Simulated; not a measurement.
## Band gap of BaZrO3 (Pm-3m) from density functionals to GW

What gap does each level of theory give for BaZrO3 (Pm-3m), and in what time?

Calculated with an electronic-structure code; density functionals, hybrids and G0W0, plane waves, PAW.

### Step 1. Starting point

It takes space group Pm-3m (No. 221, cubic). The conventional cell has a = 4.191 Å, b = 4.191 Å, c = 4.191 Å, α = 90.00°, β = 90.00°, γ = 90.00°. Ba has 12 O at 2.96 Å nearest. Nearest to Zr lie 6 O at 2.10 Å. Nearest to O lie 2 Zr at 2.10 Å and 4 Ba at 2.96 Å. Farther neighbours and most contacts between anions are not listed.

The cell and positions come from the Crystallography Open Database and are kept as given unless a step says otherwise. Spin-orbit coupling is left out unless a step names it. The default PAW set here is soft_2. Its files were made with PBE.

### Step 2. LDA on the 6×6×6 mesh

This step: DFT, LDA, plane waves, PAW.

input.yaml

```yaml
crystal:
  lattice:
    - [4.19134, 0.0, 0.0]
    - [0.0, 4.19134, 0.0]
    - [0.0, 0.0, 4.19134]
  atoms:
    - { symbol: Ba, position: [0.0, 0.0, 0.0] }
    - { symbol: Zr, position: [0.5, 0.5, 0.5] }
    - { symbol: O, position: [0.0, 0.5, 0.5] }
    - { symbol: O, position: [0.5, 0.0, 0.5] }
    - { symbol: O, position: [0.5, 0.5, 0.0] }
kpoints:
  mp_grid: { grid: [6, 6, 6] }
  band_path:
    path: [[0.0, 0.0, 0.0], [0.0, 0.5, 0.0], [0.5, 0.5, 0.0], [0.5, 0.5, 0.5]]
    npoints: 1
hamiltonian:
  xc: lda
scf:
  occupations: { method: fixed }
  n_extra_bands: 5
output:
  forces: true
  stress: true
  eigenvalues: true
  write_density: true
  write_potential: true
  elf: true
  volumetric_format: npy
```

The run is started by

```sh
$ dft run input.yaml --threads 3 --pin off --max-ram 64512MiB --backend cuda --events-out ev --progress --plain --runs-dir out --devices 1 --max-vram 24GiB  # rebuilt from the run's record
```

Numbers of over 12 decimals in the logs are rounded to 6 here.

The program printed:

```text
scf.n_extra_bands = 5 over 20 filled bands (N_el = 40.0): the run solves 25 bands
GPUs: using 1 of 1 available (devices: 1).
Engine: dft, x86_64-unknown-linux-gnu
Pseudopotentials: kind: paw
Pseudopotential: Ba, paw, valence charge 10, recommended cutoff 420 eV (normal), Ba.paw
Pseudopotential: Zr, paw, valence charge 12, recommended cutoff 420 eV (normal), Zr.paw
Pseudopotential: O, paw, valence charge 6, recommended cutoff 420 eV (normal), O.paw
Functional definition: SPW92
  exchange = slater_x
  correlation = pw_c
device memory: the entry about to start is reckoned to put 1.0 GiB on a device that reports 69.8 GiB free (of which the cap on the GPU budget leaves the run 24.0 GiB)
GPU FFT provider: cuFFT
GPU libraries: cuBLAS 13.8.1, cuFFT 12.4.0, cuSOLVER 12.3.2
Crystal: 5 atoms, lattice volume = 73.631 Å³
Basis set: ecut = 420 eV, 1419 PW (Γ)
Bands: 25, of which v1, the nominal top of the filled ones, is band 20 counted from 1 (19 counted from 0)
Symmetry: 48 space group operations
Space group: Pm-3m (ITA 221), of the structure as read, at distance tolerance 4.2e-5 Å
k-points: 20 of 216
Non-local potential: Ba, projectors of the file, l = 0: 3, l = 1: 2, l = 2: 2, l = 3: 2
Non-local potential: Zr, projectors of the file, l = 0: 3, l = 1: 2, l = 2: 2, l = 3: 2
Non-local potential: O, projectors of the file, l = 0: 2, l = 1: 2, l = 2: 1
PAW form: soft (Blöchl's): semilocal exchange-correlation on the pseudo side does not see the compensation charge
PAW frozen core: Ba, regenerated for the run's functional, and the local potential with it (the file was generated under x = pbe(κ = 0.804, μ = 0.219515), c = pbe(β = 0.066725))
PAW frozen core: Zr, regenerated for the run's functional, and the local potential with it (the file was generated under x = pbe(κ = 0.804, μ = 0.219515), c = pbe(β = 0.066725))
PAW frozen core: O, regenerated for the run's functional, and the local potential with it (the file was generated under x = pbe(κ = 0.804, μ = 0.219515), c = pbe(β = 0.066725))
PAW one-centre angular grid: Ba, 194 points (default); XC on 64 Gauss nodes
PAW one-centre angular grid: Zr, 590 points (default); XC on 64 Gauss nodes
PAW one-centre angular grid: O, 110 points (default); XC on 64 Gauss nodes
Initial density: superposition of atomic densities (neutral atoms: chi_scale 0, normalization atom), corrected by the library's trained network
Initial wavefunctions: pseudopotential atomic-orbital guess
GPU buffer pool allocated for 27000 grid points (all kernels)
GPU transforms: local potential and band sums: pruned to the plane-wave sphere, on 30×30×30
Functional: x = slater, c = lda
SCF iter   1: F=—  HF=-11532.398204 eV  |F-HF|=—  |Δ(HF+E_count)|=         —  Δρ=1.67e-2  dr2=1.93e-1  ethr=1.77e-3  ⟨swp⟩=4.2  Hψ=2186  notcnv=0  defer=43
preconditioner: auto → Resta (q_TF=auto, 2.464 Å⁻¹)  ε∞=3.8  [insulator: Δε(μ)=2.865 eV  Ē_g=15.903 eV  n_scr=18 (ndim 8)  ℏωp=26.7 eV  f_vac=0.000  ε∞_Penn≈3.8]
SCF iter   2: F=—  HF=-11532.357118 eV  |F-HF|=—  |Δ(HF+E_count)|=   4.11e-2  Δρ=6.36e-3  dr2=1.53e-2  ethr=4.81e-4  ⟨swp⟩=2.1  Hψ=942  notcnv=0  defer=51
SCF iter   3: F=—  HF=-11532.353223 eV  |F-HF|=—  |Δ(HF+E_count)|=   3.90e-3  Δρ=2.08e-3  dr2=1.64e-3  ethr=3.82e-5  ⟨swp⟩=2.3  Hψ=821  notcnv=0  defer=55
SCF iter   4: F=—  HF=-11532.352782 eV  |F-HF|=—  |Δ(HF+E_count)|=   4.41e-4  Δρ=1.99e-4  dr2=1.88e-5  ethr=4.09e-6  ⟨swp⟩=2.1  Hψ=814  notcnv=0  defer=54
SCF iter   5: F=—  HF=-11532.352759 eV  |F-HF|=—  |Δ(HF+E_count)|=   2.31e-5  Δρ=2.51e-5  dr2=4.48e-7  ethr=4.71e-8  ⟨swp⟩=1.7  Hψ=611  notcnv=0  defer=29
SCF iter   6: F=-11532.352759 eV  HF=-11532.352759 eV  |F-HF|=8.55e-9  |Δ(HF+E_count)|=   1.42e-7  Δρ=5.18e-6  dr2=2.02e-8  ethr=2.50e-10  ⟨swp⟩=15.1  Hψ=4993  notcnv=0
SCF 1 converged in 6 iterations: F = -11532.352759 eV  dr2 = 2.02e-8
[...]
concurrent solve slots: 2 of 3 are kept, ahead of what memory takes: no pass of the eigensolver takes more rounds on 2
device memory: the entry about to start is reckoned to put 0.7 GiB on a device that reports 69.8 GiB free (of which the cap on the GPU budget leaves the run 24.0 GiB)
NSCF: frozen V_eff on 4 k-points
SCF converged after 6 iterations
Free energy (F): -11532.352759 eV
Harris-Foulkes:  -11532.352759 eV  (|F-HF|=8.55e-9)
Internal energy: -11532.352759 eV  (E = F + TS)
E sigma→0 (E₀):  -11532.352759 eV
Fermi energy:    9.444419 eV
--- Per-component energies (eV) ---
  E_band       = -102.719176
  E_kinetic    = 1028.902968
  E_local      = -1945.017134  (includes V_loc(G=0)·N_el)
  E_nonlocal   = 288.883907
  E_hartree    = 682.981589
  E_xc         = -548.817389
  E_vxc        = -611.254497  (∫ρ·V_xc dr)
  E_paw        = -8346.460883  (= ΣΔE_a)
  E_vpaw       = -230.206328  (= ΣTr[D̂ρ^β])
  E_aug_tail   = 0.007491  (compensation charges beyond the density's cutoff)
  E_ewald      = -2693.776990
  E_core_change = 0.943681  (= ΣΔE_core)
  E_smearing   = -0.000000  (= −TS)
  E_closure    = -0.000000  (closes the sum)
  Σ components = -11532.352759   (vs F -11532.352759, Δ=0.00e0)
--- Forces (eV/Å), atoms counted from 1 ---
  atom   1  Ba    -0.00000000    -0.00000000     0.00000000
  atom   2  Zr    -0.00000000    -0.00000000    -0.00000000
  atom   3  O      0.00000000    -0.00000000     0.00000000
  atom   4  O     -0.00000000     0.00000000     0.00000000
  atom   5  O     -0.00000000    -0.00000000    -0.00000000
  max |Σ_I F_I| component: 9.09e-27 eV/Å
--- Stress (GPa, compression-positive) ---
       -5.174784      -0.000000       0.000000
        0.000000      -5.174784      -0.000000
        0.000000      -0.000000      -5.174784
  P = ⅓ Tr σ = -5.1748 GPa (-51.748 kbar)
--- Band table (eV; the first three rows and the last of 20) ---
  k-point 0: bands = [... 16 lower, 8.4284, 9.2519, 9.2519, 9.2519, 12.5747, 12.5747, 12.5747, 14.0678, ... 1 higher]
  k-point 1: bands = [... 16 lower, 8.2384, 8.5936, 9.1639, 9.1639, 12.6571, 13.1873, 13.1873, 14.4928, ... 1 higher]
  k-point 2: bands = [... 16 lower, 7.8812, 7.9083, 9.0558, 9.0558, 12.8414, 14.4134, 14.4134, 15.3785, ... 1 higher]
  k-point 19: bands = [... 16 lower, 6.9323, 9.4444, 9.4444, 9.4444, 15.4556, 15.4556, 15.4556, 16.4141, ... 1 higher]
```

Elapsed: 2.5 s, on 1 × NVIDIA H100 80GB HBM3 (shared by 3 runs) with 3 threads of AMD EPYC 7R13 (Zen 3), shared host; peak memory 1 GiB.

Reading the cycles: dr2 is the Hartree energy of the density residual (eV), the measure of convergence; HF is the Harris–Foulkes estimate of the energy, which meets the free energy F at convergence.

Numbers from this step:

- pressure: -5.175 GPa
- gap: 3.130 eV
- valence top at: R
- conduction bottom at: Γ
- least direct gap: 3.323 eV

Over mesh and listed points the gap is 3.130 eV, from k = (0.500, 0.500, 0.500) to k = Γ. The least direct gap found is 3.323 eV, at k = Γ. The pressure in this cell is -5 GPa; the cell is kept.

### Step 3. PBE on the 6×6×6 mesh

Levels along a band path and on the mesh show where this functional puts the band edges.

This step: DFT, PBE, plane waves, PAW.

input.yaml, the sections that differ from step 2:

```yaml
kpoints:
  mp_grid: { grid: [6, 6, 6] }
  band_path:
    path:
      - [[0.0, 0.0, 0.0], [0.0, 0.5, 0.0], [0.5, 0.5, 0.0], [0.0, 0.0, 0.0], [0.5, 0.5, 0.5], [0.0, 0.5, 0.0]]
      - [[0.5, 0.5, 0.5], [0.5, 0.5, 0.0]]
    npoints: 10
hamiltonian:
  xc: pbe
scf:
  occupations: { method: fermi_dirac, width: 0.02 }
  n_extra_bands: 5
# crystal, output: as in step 2
```

The program printed:

```text
[...]
GPUs: using 1 of 1 available (devices: 1).
[...]
GPU FFT provider: cuFFT
GPU libraries: cuBLAS 13.8.1, cuFFT 12.4.0, cuSOLVER 12.3.2
Crystal: 5 atoms, lattice volume = 73.631 Å³
Basis set: ecut = 420 eV, 1419 PW (Γ), exchange–correlation on 60×60×60 points (8 copies of the dense FFT grid, shifted against one another)
Bands: 25, of which v1, the nominal top of the filled ones, is band 20 counted from 1 (19 counted from 0)
Symmetry: 48 space group operations
[...]
k-points: 20 of 216
[...]
GPU buffer pool allocated for 27000 grid points (all kernels)
[...]
SCF iter   1: F=—  HF=-11844.670458 eV  |F-HF|=—  |Δ(HF+E_count)|=         —  Δρ=8.29e-4  dr2=2.16e-4  ethr=1.77e-3  ⟨swp⟩=8.1  Hψ=2762  notcnv=0
[...]
SCF iter   6: F=-11844.670693 eV  HF=-11844.670693 eV  |F-HF|=1.29e-8  |Δ(HF+E_count)|=   4.31e-9  Δρ=4.49e-6  dr2=1.71e-8  ethr=2.50e-10  ⟨swp⟩=12.3  Hψ=3865  notcnv=0
SCF 1 converged in 6 iterations: F = -11844.670693 eV  dr2 = 1.71e-8
[...]
NSCF: frozen V_eff on 62 k-points, pencils in batches of 32, up to order 112
SCF converged after 6 iterations
Free energy (F): -11844.670693 eV
[...]
Internal energy: -11844.670693 eV  (E = F + TS)
E sigma→0 (E₀):  -11844.670693 eV
Fermi energy:    11.459224 eV
[...]
--- Stress (GPa, compression-positive) ---
        4.049005       0.000000       0.000000
        0.000000       4.049005       0.000000
        0.000000       0.000000       4.049005
  P = ⅓ Tr σ = 4.0490 GPa (40.490 kbar)
--- Band table (eV; the first three rows and the last of 20) ---
  k-point 0: bands = [... 16 lower, 8.8319, 9.6342, 9.6342, 9.6342, 13.0704, 13.0704, 13.0704, 14.5806, ... 1 higher]
  k-point 1: bands = [... 16 lower, 8.6510, 8.9891, 9.5481, 9.5481, 13.1518, 13.6670, 13.6670, 14.9943, ... 1 higher]
  k-point 2: bands = [... 16 lower, 8.3048, 8.3345, 9.4411, 9.4411, 13.3338, 14.8665, 14.8665, 15.8603, ... 1 higher]
  k-point 19: bands = [... 16 lower, 7.3381, 9.8301, 9.8301, 9.8301, 15.9005, 15.9005, 15.9005, 16.8293, ... 1 higher]
```

The job ended after 5.4 s (1 × NVIDIA H100 80GB HBM3 (shared by 3 runs) with 3 threads; peak memory 1.1 GiB).

This step gave:

- pressure: 4.049 GPa
- filled bands: 20
- gap: 3.240 eV
- valence top at: R
- conduction bottom at: Γ
- least direct gap: 3.436 eV

Over mesh and path the gap is 3.240 eV, from k = (0.500, 0.500, 0.500) to k = Γ. The least direct gap found is 3.436 eV, at k = Γ. The pressure in this cell is 4 GPa; the cell is kept. PBE against LDA: 3.240 − 3.130 = +0.110 eV, with the same mesh, files and cutoff, and both edges at the same k points.

### Step 4. PBE+SOC on the 6×6×6 mesh

This run has two-component orbitals with spin-orbit coupling.

This step: DFT, PBE with spin-orbit coupling, plane waves, PAW.

input.yaml, the sections that differ from step 3:

```yaml
kpoints:
  mp_grid: { grid: [6, 6, 6] }
  band_path:
    path: [[0.0, 0.0, 0.0], [0.0, 0.5, 0.0], [0.5, 0.5, 0.0], [0.5, 0.5, 0.5]]
    npoints: 1
scf:
  occupations: { method: fixed }
  n_extra_bands: 10
magnetization:
  noncollinear: true
  spin_orbit: true
output:
  forces: true
  stress: true
  eigenvalues: true
# crystal, hamiltonian: as in step 3
```

The program printed:

```text
[...]
GPUs: using 1 of 1 available (devices: 1).
[...]
non-collinear run that drives no moment, with spin-orbit: no starting moment large enough to seed its density (crystal.atoms[].spin), no starting occupations that ask for one, no magnetisation constraint and no magnetic field, so the semilocal B_xc is pinned to zero
[...]
k-point 1: bands = [... 36 lower, 9.5065, 9.5065, 9.5907, 9.5907, 13.1498, 13.1498, 13.6399, 13.6399, ... 6 higher]
  k-point 2: bands = [... 36 lower, 9.3936, 9.3936, 9.4863, 9.4863, 13.3333, 13.3333, 14.8354, 14.8354, ... 6 higher]
  k-point 19: bands = [... 36 lower, 9.8347, 9.8347, 9.8347, 9.8347, 15.8859, 15.8859, 15.8859, 15.8859, ... 6 higher]
[key lines of the parts left out:]
SCF converged after 8 iterations
Magnetization: |M| = 0.0000 μB,  M = (+0.0000, +0.0000, +0.0000) μB
Free energy (F): -11850.289620 eV
Fermi energy:    9.834657 eV
P = ⅓ Tr σ = 4.0446 GPa (40.446 kbar)
```

Run time: 3.3 s. Hardware: 1 × NVIDIA H100 80GB HBM3 (shared by 3 runs) with 3 threads; peak memory 1.1 GiB.

This step gave:

| Item | Value |
| --- | --- |
| pressure | 4.045 GPa |
| gap | 3.210 eV |
| valence top at | R |
| conduction bottom at | Γ |
| least direct gap | 3.369 eV |

Over mesh and listed points the gap is 3.210 eV, from k = (0.500, 0.500, 0.500) to k = Γ. The least direct gap found is 3.369 eV, at k = Γ. The pressure in this cell is 4 GPa; the cell is kept. PBE+SOC against PBE: 3.210 − 3.240 = −0.030 eV, with the same mesh, set of files (read in its fully relativistic form for the spin-orbit run) and cutoff, and both edges at the same k points. The spin-orbit run sees mesh and listed points alone, so its gap is an upper bound: the coupling can move an edge off these points, and the change over the zone, its sign included where it is small, is not known.

### Step 5. r2SCAN on the 6×6×6 mesh

r2SCAN is a meta-GGA: it depends on the kinetic-energy density as well as on the density and its gradient.

This step: DFT, r2SCAN, plane waves, PAW.

Edit input.yaml of step 4 so:

```diff
@@ -17,9 +17,6 @@
 hamiltonian:
-  xc: pbe
+  xc: r2scan
 scf:
   occupations: { method: fixed }
-  n_extra_bands: 10
-magnetization:
-  noncollinear: true
-  spin_orbit: true
+  n_extra_bands: 5
 output:
```

The program printed:

```text
[...]
GPUs: using 1 of 1 available (devices: 1).
[...]
GPU FFT provider: cuFFT
GPU libraries: cuBLAS 13.8.1, cuFFT 12.4.0, cuSOLVER 12.3.2
Crystal: 5 atoms, lattice volume = 73.631 Å³
Basis set: ecut = 500 eV, 1863 PW (Γ), exchange–correlation on 128×128×128 points (64 copies of the dense FFT grid, shifted against one another)
[...]
k-point 0: bands = [... 16 lower, 8.4956, 9.3063, 9.3063, 9.3063, 13.2799, 13.2799, 13.2799, 14.7768, ... 1 higher]
  k-point 1: bands = [... 16 lower, 8.3225, 8.6737, 9.2197, 9.2197, 13.3614, 13.8687, 13.8687, 15.1932, ... 1 higher]
  k-point 2: bands = [... 16 lower, 8.0088, 8.0151, 9.1074, 9.1074, 13.5432, 15.0736, 15.0736, 16.0712, ... 1 higher]
  k-point 19: bands = [... 16 lower, 7.0104, 9.5221, 9.5221, 9.5221, 16.2235, 16.2235, 16.2235, 17.0728, ... 1 higher]
[key lines of the parts left out:]
SCF converged after 7 iterations
Free energy (F): -11875.420073 eV
Fermi energy:    9.522109 eV
P = ⅓ Tr σ = 1.6335 GPa (16.335 kbar)
```

The job ended after 3.7 s (1 × NVIDIA H100 80GB HBM3 (shared by 3 runs) with 3 threads; peak memory 1.1 GiB; 4 s of CPU time).

Numbers from this step:

* pressure: 1.634 GPa
* gap: 3.758 eV
* valence top at: R
* conduction bottom at: Γ
* least direct gap: 3.974 eV

Over mesh and listed points the gap is 3.758 eV, from k = (0.500, 0.500, 0.500) to k = Γ. The least direct gap found is 3.974 eV, at k = Γ. r2SCAN against PBE: 3.758 − 3.240 = +0.518 eV. The runs also differ in plane-wave cutoff (420 eV and 500 eV), so how much of this comes from the functional alone is not known.

### Step 6. HSE06 on the 4×4×4 mesh

HSE06 mixes in a quarter of exact exchange at short range.

This step: DFT, HSE06, plane waves, PAW.

Edit input.yaml of step 5 so:

```diff
@@ -12,3 +12,3 @@
 kpoints:
-  mp_grid: { grid: [6, 6, 6] }
+  mp_grid: { grid: [4, 4, 4] }
   band_path:
@@ -17,3 +17,3 @@
 hamiltonian:
-  xc: r2scan
+  xc: hse06
 scf:
```

The program printed:

```text
[...]
--- Band table (eV; the first three rows and the last of 10) ---
  k-point 0: bands = [... 16 lower, 7.7203, 8.5341, 8.5341, 8.5341, 13.5158, 13.5158, 13.5158, 15.0244, ... 1 higher]
  k-point 1: bands = [... 16 lower, 7.3807, 7.4640, 8.3638, 8.3638, 13.7059, 14.7691, 14.7691, 15.9055, ... 1 higher]
  k-point 2: bands = [... 16 lower, 6.9908, 7.0829, 8.2584, 8.2584, 13.9322, 16.2139, 16.2139, 16.9011, ... 1 higher]
  k-point 9: bands = [... 16 lower, 6.1564, 8.8033, 8.8033, 8.8033, 16.4121, 16.4121, 16.4121, 17.6539, ... 1 higher]
[key lines of the parts left out:]
Free energy (F): -11851.475982 eV
Fermi energy:    8.803349 eV
P = ⅓ Tr σ = 0.1072 GPa (1.072 kbar)
```

The job ended after 19 s (1 × NVIDIA H100 80GB HBM3 (shared by 3 runs) with 3 threads; peak memory 2 GiB; 32 s of CPU time).

Numbers from this step:

```
gap                     : 4.712 eV
valence top at          : R
conduction bottom at    : Γ
least direct gap        : 4.982 eV
exact-exchange fraction : 0.25
```

Over mesh and listed points the gap is 4.712 eV, from k = (0.500, 0.500, 0.500) to k = Γ. The least direct gap found is 4.982 eV, at k = Γ. HSE06 against PBE: 4.712 − 3.240 = +1.472 eV. The runs also differ in mesh (6×6×6 and 4×4×4), so how much of this comes from the functional alone is not known. The program's warnings for this run: stress exchange threshold loose; stress scf threshold loose.

### Step 7. PBE0 on the 4×4×4 mesh

PBE0 mixes in a quarter of exact exchange at all distances.

This step: DFT, PBE0, plane waves, PAW.

Edit input.yaml of step 6 so:

```diff
@@ -17,3 +17,3 @@
 hamiltonian:
-  xc: hse06
+  xc: pbe0
 scf:
@@ -25 +25,5 @@
   eigenvalues: true
+  write_density: true
+  write_potential: true
+  elf: true
+  volumetric_format: npy
```

The program printed:

```text
[...]
GPUs: using 1 of 1 available (devices: 1).
[...]
GPU FFT provider: cuFFT
GPU libraries: cuBLAS 13.8.1, cuFFT 12.4.0, cuSOLVER 12.3.2
Crystal: 5 atoms, lattice volume = 73.631 Å³
Basis set: ecut = 420 eV, 1419 PW (Γ), exchange–correlation on 60×60×60 points (8 copies of the dense FFT grid, shifted against one another)
[...]
--- Band table (eV; the first three rows and the last of 10) ---
  k-point 0: bands = [... 16 lower, 7.3349, 8.1498, 8.1498, 8.1498, 13.8787, 13.8787, 13.8787, 15.3741, ... 1 higher]
  k-point 1: bands = [... 16 lower, 6.9826, 7.0633, 7.9770, 7.9770, 14.0706, 15.1467, 15.1467, 16.2668, ... 1 higher]
  k-point 2: bands = [... 16 lower, 6.5871, 6.6735, 7.8704, 7.8704, 14.2992, 16.6069, 16.6069, 17.2745, ... 1 higher]
  k-point 9: bands = [... 16 lower, 5.7536, 8.4123, 8.4123, 8.4123, 16.7739, 16.7739, 16.7739, 18.0543, ... 1 higher]
[key lines of the parts left out:]
Free energy (F): -11850.449028 eV
Fermi energy:    8.412323 eV
P = ⅓ Tr σ = 0.0978 GPa (0.978 kbar)
```

Wall time 17 s (1 × NVIDIA H100 80GB HBM3 (shared by 3 runs) with 3 threads); peak memory 2 GiB; 29 s of CPU time.

This step gave:

```yaml
gap: 5.466 eV
valence_top_at: R
conduction_bottom_at: Γ
least_direct_gap: 5.729 eV
exact_exchange_fraction: 0.25
```

Over mesh and listed points the gap is 5.466 eV, from k = (0.500, 0.500, 0.500) to k = Γ. The least direct gap found is 5.729 eV, at k = Γ. PBE0 against HSE06: 5.466 − 4.712 = +0.754 eV, with the same mesh, files and cutoff, and both edges at the same k points. The program's warnings for this run: stress exchange threshold loose; stress scf threshold loose.

[end of part 1 of 2]

[Paths, hosts, dates, memory and timing lines, banners, echoed tables and standing remarks are left out of the program output.]

[Logs are printed without paths, hosts, clocks, repeated set-up lines and the standing remarks that a program may print on its own settings, such as how far it seeks lower states.]

[Runs of the session that timed out or met a known fault of the program may be left out.]

[Cells called generated may have been cut or substituted from an entry of the Crystallography Open Database or the Materials Project.]

[Hosts, paths, dates, database ids (printed as entryN), source tags and the programs' standing remarks are cut or masked in the printed files.]

[Where an RPA ε∞ is given, it is that of the G0W0 mesh and is not shown converged in it. Names of k-points follow the symmetry that the program found, which can be lower than the space group named. Band edges on a path are those of the sampled points; other points can move an edge, and change direct to indirect where valleys lie close.]

[Hybrid gaps are those of their k-mesh and are not shown converged in it.]
